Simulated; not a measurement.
**Charge state +1 of H_i (bond centre, by Cl) in AgCl (Fm-3m)**

How does the lattice of AgCl (Fm-3m) respond to H_i (bond centre, by Cl) at charge +1, and which states lie at the filling edge? The model is a cell of 54 host atoms with 1 H put in.

Calculated with an electronic-structure code; plane-wave PAW DFT, r2SCAN; relaxation and single points of a defect supercell at fixed charge in a uniform background.

### Step 1. The structure

The cell holds 55 atoms: 27 Ag, 27 Cl and 1 H. Cell: a = 11.763 Å, b = 11.763 Å, c = 11.763 Å, α = 60.0°, β = 60.0°, γ = 60.0°. It derives from AgCl (space group Fm-3m). Nearest the centre at fractional (0.417, 0.583, 0.583): H55 at 0.00 Å, Cl28 at 1.39 Å, Ag35 at 1.39 Å, Ag51 at 3.10 Å, Ag47 at 3.10 Å, Ag29 at 3.10 Å, Ag33 at 3.10 Å, Cl12 at 3.10 Å. The cell carries charge +1.

Screening for the image-charge correction: ε∞ = 5.33, ε0 = 16.41, computed on the host (DFPT, PBEsol, on the r2SCAN cell), and a cell off the functional's own equilibrium shifts the ionic part.

The cell's shortest repeat is 11.8 Å.

### Step 2. Relaxation, r2SCAN

Each atom starts 0.05 Å or so off its site in a random direction: a symmetric start keeps its symmetry, and would miss off-centre moves and Jahn–Teller distortions. Forces are taken at one point at (¼, ¼, ¼). The cell holds 1 electron fewer than the neutral one, with a uniform background that keeps it neutral on the whole.

The input, qp1.relax/input.yaml:

```yaml
crystal:
  lattice:
    - [0.0, 8.317989, 8.317989]
    - [8.317989, 0.0, 8.317989]
    - [8.317989, 8.317989, 0.0]
  atoms:
    - { symbol: Ag, position: [0.0, 0.0, 0.0] }
    - { symbol: Cl, position: [0.16666667, 0.16666667, 0.16666667] }
    - { symbol: Ag, position: [0.0, 0.0, 0.33333333] }
    - { symbol: Cl, position: [0.16666667, 0.16666667, 0.5] }
    - { symbol: Ag, position: [0.0, 0.0, 0.66666667] }
    - { symbol: Cl, position: [0.16666667, 0.16666667, 0.83333333] }
    - { symbol: Ag, position: [0.0, 0.33333333, 0.0] }
    - { symbol: Cl, position: [0.16666667, 0.5, 0.16666667] }
    - { symbol: Ag, position: [0.0, 0.33333333, 0.33333333] }
    - { symbol: Cl, position: [0.16666667, 0.5, 0.5] }
    - { symbol: Ag, position: [0.0, 0.33333333, 0.66666667] }
    - { symbol: Cl, position: [0.16666667, 0.5, 0.83333333] }
    - { symbol: Ag, position: [0.0, 0.66666667, 0.0] }
    - { symbol: Cl, position: [0.16666667, 0.83333333, 0.16666667] }
    - { symbol: Ag, position: [0.0, 0.66666667, 0.33333333] }
    - { symbol: Cl, position: [0.16666667, 0.83333333, 0.5] }
    - { symbol: Ag, position: [0.0, 0.66666667, 0.66666667] }
    - { symbol: Cl, position: [0.16666667, 0.83333333, 0.83333333] }
    - { symbol: Ag, position: [0.33333333, 0.0, 0.0] }
    - { symbol: Cl, position: [0.5, 0.16666667, 0.16666667] }
    - { symbol: Ag, position: [0.33333333, 0.0, 0.33333333] }
    - { symbol: Cl, position: [0.5, 0.16666667, 0.5] }
    - { symbol: Ag, position: [0.33333333, 0.0, 0.66666667] }
    - { symbol: Cl, position: [0.5, 0.16666667, 0.83333333] }
    - { symbol: Ag, position: [0.33333333, 0.33333333, 0.0] }
    - { symbol: Cl, position: [0.5, 0.5, 0.16666667] }
    - { symbol: Ag, position: [0.33333333, 0.33333333, 0.33333333] }
    - { symbol: Cl, position: [0.5, 0.5, 0.5] }
    - { symbol: Ag, position: [0.33333333, 0.33333333, 0.66666667] }
    - { symbol: Cl, position: [0.5, 0.5, 0.83333333] }
    - { symbol: Ag, position: [0.33333333, 0.66666667, 0.0] }
    - { symbol: Cl, position: [0.5, 0.83333333, 0.16666667] }
    - { symbol: Ag, position: [0.33333333, 0.66666667, 0.33333333] }
    - { symbol: Cl, position: [0.5, 0.83333333, 0.5] }
    - { symbol: Ag, position: [0.33333333, 0.66666667, 0.66666667] }
    - { symbol: Cl, position: [0.5, 0.83333333, 0.83333333] }
    - { symbol: Ag, position: [0.66666667, 0.0, 0.0] }
    - { symbol: Cl, position: [0.83333333, 0.16666667, 0.16666667] }
    - { symbol: Ag, position: [0.66666667, 0.0, 0.33333333] }
    - { symbol: Cl, position: [0.83333333, 0.16666667, 0.5] }
    - { symbol: Ag, position: [0.66666667, 0.0, 0.66666667] }
    - { symbol: Cl, position: [0.83333333, 0.16666667, 0.83333333] }
    - { symbol: Ag, position: [0.66666667, 0.33333333, 0.0] }
    - { symbol: Cl, position: [0.83333333, 0.5, 0.16666667] }
    - { symbol: Ag, position: [0.66666667, 0.33333333, 0.33333333] }
    - { symbol: Cl, position: [0.83333333, 0.5, 0.5] }
    - { symbol: Ag, position: [0.66666667, 0.33333333, 0.66666667] }
    - { symbol: Cl, position: [0.83333333, 0.5, 0.83333333] }
    - { symbol: Ag, position: [0.66666667, 0.66666667, 0.0] }
    - { symbol: Cl, position: [0.83333333, 0.83333333, 0.16666667] }
    - { symbol: Ag, position: [0.66666667, 0.66666667, 0.33333333] }
    - { symbol: Cl, position: [0.83333333, 0.83333333, 0.5] }
    - { symbol: Ag, position: [0.66666667, 0.66666667, 0.66666667] }
    - { symbol: Cl, position: [0.83333333, 0.83333333, 0.83333333] }
    - { symbol: H, position: [0.416667, 0.583333, 0.583333] }
  host:
    repeats: [3, 3, 3]
    atoms:
      - { symbol: Ag, position: [0.0, 0.0, 0.0] }
      - { symbol: Cl, position: [0.5, 0.5, 0.5] }
total_charge: 1
basis:
  ecutwfc: 500
  xc_grid: 2
hamiltonian:
  xc: r2scan
  pseudopotentials: { kind: paw, paw: { folder: soft_1 } }
kpoints:
  mp_grid: { grid: [1, 1, 1], shift: [0.25, 0.25, 0.25] }
scf:
  occupations: { method: fixed }
  max_iter: 60
output:
  forces: true
  charged_corrections:
    epsilon: 5.33
    static_epsilon: 16.41
    defect_position: [0.416667, 0.583333, 0.583333]
relax:
  f_tol: 0.02
  max_steps: 80
  random_displacement: { amplitude: 0.05, seed: 8173 }
checkpoint:
  write: "../qp1.relax.run"
  compress: false
  write_wavefunctions: true
  write_every: 100000
```

Launch:

```console
$ dft run input.yaml --threads 4 --pin off --max-ram 15073MiB --backend cpu --events-out ev --progress --plain --runs-dir out
```

Numbers of over 12 decimals in the logs are rounded to 6 here.

Output:

```text
[... repeated set-up lines and file paths are left out, and long positions are rounded to six places ...]
Engine: dft, aarch64-unknown-linux-gnu
Pseudopotentials: kind: paw
Pseudopotential: Ag, paw, valence charge 19, recommended cutoff 500 eV (meta_gga), soft_1/Ag.paw
Pseudopotential: Cl, paw, valence charge 7, recommended cutoff 500 eV (meta_gga), soft_1/Cl.paw
Pseudopotential: H, paw, valence charge 1, recommended cutoff 500 eV (meta_gga), soft_1/H.paw
Functional definition: r2SCAN
  parameter k0 = 0.174
  parameter k1 = 0.065
  parameter a1 = 4.9479
  exchange = r2scan_x(k0 = k0, k1 = k1, a1 = a1)
  correlation = r2scan_c
Crystal: 55 atoms, lattice volume = 1151.026 Å³
Basis set: ecut = 500 eV, 29123 PW (Γ), exchange–correlation on 180×180×180 points (8 copies of the dense FFT grid, shifted against one another)
Bands: 422, of which v1, the nominal top of the filled ones, is band 351 counted from 1 (350 counted from 0)
Symmetry: 1 space group operations
k-points: 1
Non-local potential: Ag, projectors of the file, l = 0: 3, l = 1: 2, l = 2: 2, l = 3: 1
Non-local potential: Cl, projectors of the file, l = 0: 2, l = 1: 2, l = 2: 1
Non-local potential: H, projectors of the file, l = 0: 2, l = 1: 1
PAW form: soft (Blöchl's): semilocal exchange-correlation on the pseudo side does not see the compensation charge
PAW frozen core: Ag, regenerated for the run's functional (the file was generated under x = pbe(κ = 0.804, μ = 0.219515), c = pbe(β = 0.066725))
PAW frozen core: Cl, regenerated for the run's functional (the file was generated under x = pbe(κ = 0.804, μ = 0.219515), c = pbe(β = 0.066725))
PAW one-centre angular grid: Ag, 590 points (default); XC on 160 Gauss nodes
PAW one-centre angular grid: Cl, 302 points (default); XC on 160 Gauss nodes
PAW one-centre angular grid: H, 302 points (default); XC on 160 Gauss nodes
Initial density: superposition of atomic densities (chi_scale 0.1, normalization cell, long waves kept (reshape's long-wave potential 0.04 eV rms))
Initial wavefunctions: pseudopotential atomic-orbital guess
Functional: x = r2scan, c = r2scan; τ floored in thin density (d = 2e-4 eV/Å³)
SCF iter   1: F=—  HF=-234640.055839 eV  |F-HF|=—  |Δ(HF+E_count)|=         —  Δρ=6.85e-2  dr2=6.48e1  dr2_τ=8.73e-1  ethr=3.10e-3  ⟨swp⟩=5.0  Hψ=1343  notcnv=0  defer=69
preconditioner: auto → Resta (q_TF=auto, 2.512 Å⁻¹)  ε∞=5.5  [insulator: Δε(μ)=2.063 eV  Ē_g=11.344 eV  n_scr=330 (ndim 8)  ℏωp=24.1 eV  f_vac=0.012  ε∞_Penn≈5.5]
SCF iter   2: F=—  HF=-234619.849728 eV  |F-HF|=—  |Δ(HF+E_count)|=    2.02e1  Δρ=1.88e-2  dr2=5.05e0  dr2_τ=7.38e-1  ethr=3.10e-3  ⟨swp⟩=3.0  Hψ=796  notcnv=0  defer=69
SCF iter   3: F=—  HF=-234619.018532 eV  |F-HF|=—  |Δ(HF+E_count)|=   8.31e-1  Δρ=8.18e-3  dr2=5.35e-1  dr2_τ=2.30e-2  ethr=7.19e-4  ⟨swp⟩=3.0  Hψ=688  notcnv=0  defer=69
SCF iter   4: F=—  HF=-234619.083936 eV  |F-HF|=—  |Δ(HF+E_count)|=   6.54e-2  Δρ=1.67e-3  dr2=3.10e-2  dr2_τ=2.67e-3  ethr=7.62e-5  ⟨swp⟩=3.0  Hψ=576  notcnv=0  defer=69
SCF iter   5: F=—  HF=-234619.086908 eV  |F-HF|=—  |Δ(HF+E_count)|=   2.97e-3  Δρ=5.63e-4  dr2=3.70e-3  dr2_τ=2.47e-4  ethr=4.42e-6  ⟨swp⟩=3.0  Hψ=822  notcnv=0  defer=69
SCF iter   6: F=—  HF=-234619.089774 eV  |F-HF|=—  |Δ(HF+E_count)|=   2.87e-3  Δρ=2.79e-4  dr2=8.00e-4  dr2_τ=6.44e-5  ethr=5.28e-7  ⟨swp⟩=3.0  Hψ=714  notcnv=0  defer=69
SCF iter   7: F=—  HF=-234619.089710 eV  |F-HF|=—  |Δ(HF+E_count)|=   6.37e-5  Δρ=4.38e-5  dr2=2.42e-5  dr2_τ=2.88e-6  ethr=1.14e-7  ⟨swp⟩=3.0  Hψ=710  notcnv=0  defer=69
SCF iter   8: F=-234619.089716 eV  HF=-234619.089716 eV  |F-HF|=6.96e-8  |Δ(HF+E_count)|=   6.06e-6  Δρ=1.27e-5  dr2=2.25e-6  dr2_τ=1.02e-7  ethr=1.42e-9  ⟨swp⟩=5.0  Hψ=1362  notcnv=0
SCF 1 converged in 8 iterations: F = -234619.089716 eV  dr2 = 2.25e-6
  greatest PAW one-centre occupation: 1.003 electrons in one spin orbital (limit 2), on the Ag atom at site 34 (counted from 0), in its partial waves of l = 0
relax step   1: F+E_penalty+E_count = -234619.08971627 eV  Δ(F+E_penalty+E_count) = +0.000e0 eV  max|allowed force component| = 4.926e0 eV/Å  Δτ_max = 0.0000 Å  (8 SCF iters, dr2 threshold 1.00e-5 eV, accepted)
[... the SCF cycles and remarks between the steps are left out from here to the last step ...]
relax step   2: F+E_penalty+E_count = -234620.08818424 eV  Δ(F+E_penalty+E_count) = -9.985e-1 eV  max|allowed force component| = 1.786e0 eV/Å  Δτ_max = 0.1995 Å  (6 SCF iters, dr2 threshold 1.00e-4 eV, accepted)
relax step   3: F+E_penalty+E_count = -234620.28821199 eV  Δ(F+E_penalty+E_count) = -2.000e-1 eV  max|allowed force component| = 6.304e-1 eV/Å  Δτ_max = 0.1143 Å  (5 SCF iters, dr2 threshold 1.00e-4 eV, accepted)
relax step   4: F+E_penalty+E_count = -234620.32742630 eV  Δ(F+E_penalty+E_count) = -3.921e-2 eV  max|allowed force component| = 2.340e-1 eV/Å  Δτ_max = 0.0766 Å  (5 SCF iters, dr2 threshold 4.95e-5 eV, accepted)
relax step   5: F+E_penalty+E_count = -234620.33358245 eV  Δ(F+E_penalty+E_count) = -6.156e-3 eV  max|allowed force component| = 6.540e-2 eV/Å  Δτ_max = 0.0573 Å  (6 SCF iters, dr2 threshold 6.82e-6 eV, accepted)
SCF iter   1: F=—  HF=-234620.150273 eV  |F-HF|=—  |Δ(HF+E_count)|=         —  Δρ=1.34e-3  dr2=2.46e-2  dr2_τ=3.47e-1  ethr=4.71e-5  ⟨swp⟩=5.0  Hψ=1004  notcnv=0  defer=69
SCF iter   2: F=—  HF=-234620.332982 eV  |F-HF|=—  |Δ(HF+E_count)|=   1.83e-1  Δρ=4.90e-4  dr2=1.98e-3  dr2_τ=2.65e-4  ethr=3.51e-6  ⟨swp⟩=3.0  Hψ=823  notcnv=0  defer=69
SCF iter   3: F=—  HF=-234620.332841 eV  |F-HF|=—  |Δ(HF+E_count)|=   1.41e-4  Δρ=1.76e-4  dr2=1.52e-4  dr2_τ=3.62e-5  ethr=2.82e-7  ⟨swp⟩=2.0  Hψ=710  notcnv=0  defer=69
SCF iter   4: F=—  HF=-234620.332865 eV  |F-HF|=—  |Δ(HF+E_count)|=   2.40e-5  Δρ=6.47e-5  dr2=1.56e-5  dr2_τ=1.53e-6  ethr=2.17e-8  ⟨swp⟩=2.0  Hψ=706  notcnv=0  defer=65
SCF iter   5: F=—  HF=-234620.335384 eV  |F-HF|=—  |Δ(HF+E_count)|=   2.52e-3  Δρ=1.68e-5  dr2=2.82e-6  dr2_τ=2.65e-7  ethr=2.22e-9  ⟨swp⟩=2.0  Hψ=705  notcnv=0  defer=65
SCF iter   6: F=—  HF=-234620.335384 eV  |F-HF|=—  |Δ(HF+E_count)|=   3.88e-7  Δρ=4.47e-6  dr2=2.56e-7  dr2_τ=1.03e-8  ethr=4.02e-10  ⟨swp⟩=2.0  Hψ=705  notcnv=0  defer=65
SCF iter   7: F=-234620.335384 eV  HF=-234620.335384 eV  |F-HF|=1.05e-9  |Δ(HF+E_count)|=   9.97e-8  Δρ=9.89e-7  dr2=1.41e-8  dr2_τ=1.56e-9  ethr=1.42e-11  ⟨swp⟩=5.0  Hψ=1378  notcnv=0
SCF 6 converged in 7 iterations: F = -234620.335384 eV  dr2 = 1.41e-8
relax step   6: F+E_penalty+E_count = -234620.33538404 eV  Δ(F+E_penalty+E_count) = -1.802e-3 eV  max|allowed force component| = 7.483e-3 eV/Å  Δτ_max = 0.0354 Å  (7 SCF iters, accepted)
NSCF: frozen V_eff on 1 k-points
the band table was solved once a step of the walk had ended and its energy, with any forces and stress, was formed, with the checks that follow a solve (1710 applications of the Hamiltonian). They found nothing against the state; [...]
iter 1 solved again at ethr=2.03e-12 eV; its pass at ethr=3.10e-3 eV (dr2=1.42e-8 eV) is discarded
SCF iter   1: F=—  HF=-234620.335384 eV  |F-HF|=—  |Δ(HF+E_count)|=         —  Δρ=9.90e-7  dr2=1.41e-8  dr2_τ=1.56e-9  ethr=2.03e-12  ⟨swp⟩=2.0  Hψ=1500  notcnv=0
SCF iter   2: F=-234620.335384 eV  HF=-234620.335384 eV  |F-HF|=2.91e-10  |Δ(HF+E_count)|=   2.10e-9  Δρ=5.65e-7  dr2=5.63e-9  dr2_τ=1.24e-10  ethr=2.01e-12  ⟨swp⟩=3.0  Hψ=1014  notcnv=0
SCF 7 converged in 2 iterations: F = -234620.335384 eV  dr2 = 5.63e-9
NSCF: frozen V_eff on 1 k-points
the band table was solved once a step of the walk had ended and its energy, with any forces and stress, was formed, with the checks that follow a solve (1164 applications of the Hamiltonian). They found nothing against the state; [...]
SCF converged after 2 iterations
Free energy (F): -234620.335384 eV
Harris-Foulkes:  -234620.335384 eV  (|F-HF|=2.91e-10)
Internal energy: -234620.335384 eV  (E = F + TS)
E sigma→0 (E₀):  -234620.335384 eV
Fermi energy:    7.714885 eV
--- Per-component energies (eV) ---
  E_band       = -10353.627747
  E_kinetic    = 16818.959053
  E_local      = -83816.324249  (includes V_loc(G=0)·N_el)
  E_nonlocal   = 1806.493530
  E_hartree    = 38927.408196
  E_xc         = -6828.514972
  E_vxc        = -9373.079822  (∫ρ·V_xc dr)
  E_paw        = -125496.900760  (= ΣΔE_a)
  E_vpaw       = -14249.090631  (= ΣTr[D̂ρ^β])
  E_aug_tail   = 0.004702  (compensation charges beyond the density's cutoff)
  E_vtau       = 604.592686  (kinetic-family band-sum trace: ∫τ·v_τ [+ j·A + Jᵃ·Aᵃ] dr)
  E_ewald      = -76014.026644
  E_core_change = -17.434240  (= ΣΔE_core)
  E_smearing   = -0.000000  (= −TS)
  E_closure    = -0.000000  (closes the sum)
  E_deformation_potential = 14.143796  (in the stress; not in F)
  Σ components = -234620.335384   (vs F -234620.335384, Δ=0.00e0)
--- Forces (eV/Å), atoms counted from 1 ---
  atom   1  Ag     0.00017216     0.00052527     0.00038012
  atom   2  Cl     0.00020813     0.00029607     0.00066899
  [... 9 atoms left out ...]
  atom  12  Cl    -0.00071416    -0.00119063    -0.00088387
  [... 3 atoms left out ...]
  atom  16  Cl     0.00011830    -0.00155055    -0.00061984
  [... 11 atoms left out ...]
  atom  28  Cl    -0.00276211    -0.00346202    -0.00224394
  atom  29  Ag     0.00569649     0.00054102     0.00218467
  [... 3 atoms left out ...]
  atom  33  Ag     0.00470369     0.00284153    -0.00032496
  atom  34  Cl     0.00088256    -0.00021461     0.00336170
  atom  35  Ag    -0.00463842    -0.00084419    -0.00185140
  [... 11 atoms left out ...]
  atom  47  Ag     0.00441635    -0.00276688     0.00053826
  [... 3 atoms left out ...]
  atom  51  Ag     0.00309955     0.00129448    -0.00188424
  [... 3 atoms left out ...]
  atom  55  H      0.00747433     0.00246835     0.00259580
  max |Σ_I F_I| component: 6.65e-4 eV/Å
--- Charged-cell corrections in eV (Makov–Payne, q = +1.000 e, ε = 16.410) ---
  F (periodic)     = -234620.335384  (uncorrected; the corrections below are reported, never added to it)
  E_corr1          = +0.120918  (monopole, q²α_M/2εL)
  F Makov-Payne    = -234620.214466  (F + E_corr1; no measured alignment; for a localised charge, not one spread in a band: unchecked)
  no potential alignment in this run, which stands beside a crystal: run the host's input off dft write-host-input, and read the two finished runs by dft place-levels (neither reads a slab, a wire or a sheet, whose cell leaves a vacuum)
--- Band table (eV) ---
  k-point 0: bands = ["-85.3367", "-84.5831", "-84.3862", "-84.3859", [... 414 left out ...] "16.3593", "16.4031", "16.4166", "16.4455"]
--- Relaxed structure (6 steps of the walk, 6 accepted, 0 SCFs on fresh bases) ---
  F+E_penalty+E_count = -234620.33538404 eV   max|allowed force component| = 7.483e-3 eV/Å
  atoms:
    - { symbol: Ag, position: [-0.003239, 0.003747, 0.003260] }
    - { symbol: Cl, position: [0.165424, 0.166891, 0.166516] }
    [... 9 atoms left out ...]
    - { symbol: Cl, position: [0.174106, 0.504835, 0.825644] }
    [... 3 atoms left out ...]
    - { symbol: Cl, position: [0.174188, 0.825945, 0.504393] }
    [... 11 atoms left out ...]
    - { symbol: Cl, position: [0.507322, 0.493075, 0.492791] }
    - { symbol: Ag, position: [0.325804, 0.324232, 0.674789] }
    [... 3 atoms left out ...]
    - { symbol: Ag, position: [0.325783, 0.675257, 0.323735] }
    - { symbol: Cl, position: [0.495505, 0.825302, 0.504115] }
    - { symbol: Ag, position: [0.311407, 0.688363, 0.687784] }
    [... 11 atoms left out ...]
    - { symbol: Ag, position: [0.676464, 0.323358, 0.674287] }
    [... 3 atoms left out ...]
    - { symbol: Ag, position: [0.676397, 0.674710, 0.322817] }
    [... 3 atoms left out ...]
    - { symbol: H, position: [0.425901, 0.575101, 0.574652] }
```

Wall time 5 min (4 threads of Arm Neoverse V1, shared host); peak memory 3.9 GiB.

The steps of the relaxation:

```
step  energy less that of the first step (eV)  largest force component (eV/Å)
   1                                   0.0000                          4.9265
   2                                  -0.9985                          1.7858
   3                                  -1.1985                          0.6304
   4                                  -1.2377                          0.2340
   5                                  -1.2439                          0.0654
   6                                  -1.2457                          0.0075
```

The atoms that moved most (Å, from the sites as typed, ahead of the random displacement, the mean shift of all atoms taken out):

| atom | dx | dy | dz | length |
| --- | --- | --- | --- | --- |
| Ag35 | 0.354 | -0.006 | -0.006 | 0.354 |
| Ag45 | -0.221 | 0.009 | 0.008 | 0.221 |
| Cl18 | 0.166 | 0.003 | 0.002 | 0.166 |
| Ag47 | -0.021 | 0.145 | -0.005 | 0.147 |
| Ag51 | -0.022 | -0.006 | 0.144 | 0.146 |
| Ag33 | -0.010 | -0.142 | 0.005 | 0.143 |
| H55 | -0.142 | 0.005 | 0.005 | 0.143 |
| Ag29 | -0.010 | 0.005 | -0.142 | 0.142 |

The largest force component ends at 0.0075 eV/Å, within the tolerance of 0.02 eV/Å. The energy fell by 1.25 eV, counted from the randomly displaced start.

Neighbours of H55 at the end:

| atom | distance (Å) |
| --- | --- |
| Cl28 | 1.363 |
| Ag35 | 1.883 |
| Cl30 | 3.051 |
| Cl34 | 3.051 |
| Cl16 | 3.071 |
| Cl12 | 3.072 |
| Ag51 | 3.176 |
| Ag47 | 3.176 |
| Ag29 | 3.177 |
| Ag33 | 3.178 |

[end of part 1 of 2]

[Logs are printed without paths, hosts, clocks, repeated set-up lines and the standing remarks that a program may print on its own settings, such as how far it seeks lower states.]

[Hosts, paths, dates, database ids (printed as entryN), source tags and the programs' standing remarks are cut or masked in the printed files.]

[A defect's name tells the site on which it was built; relaxed atoms can leave that site.]

[For some hosts the program warned that the k-mesh of the response run may be too coarse for force constants and the static dielectric constant; such warnings are not shown here.]
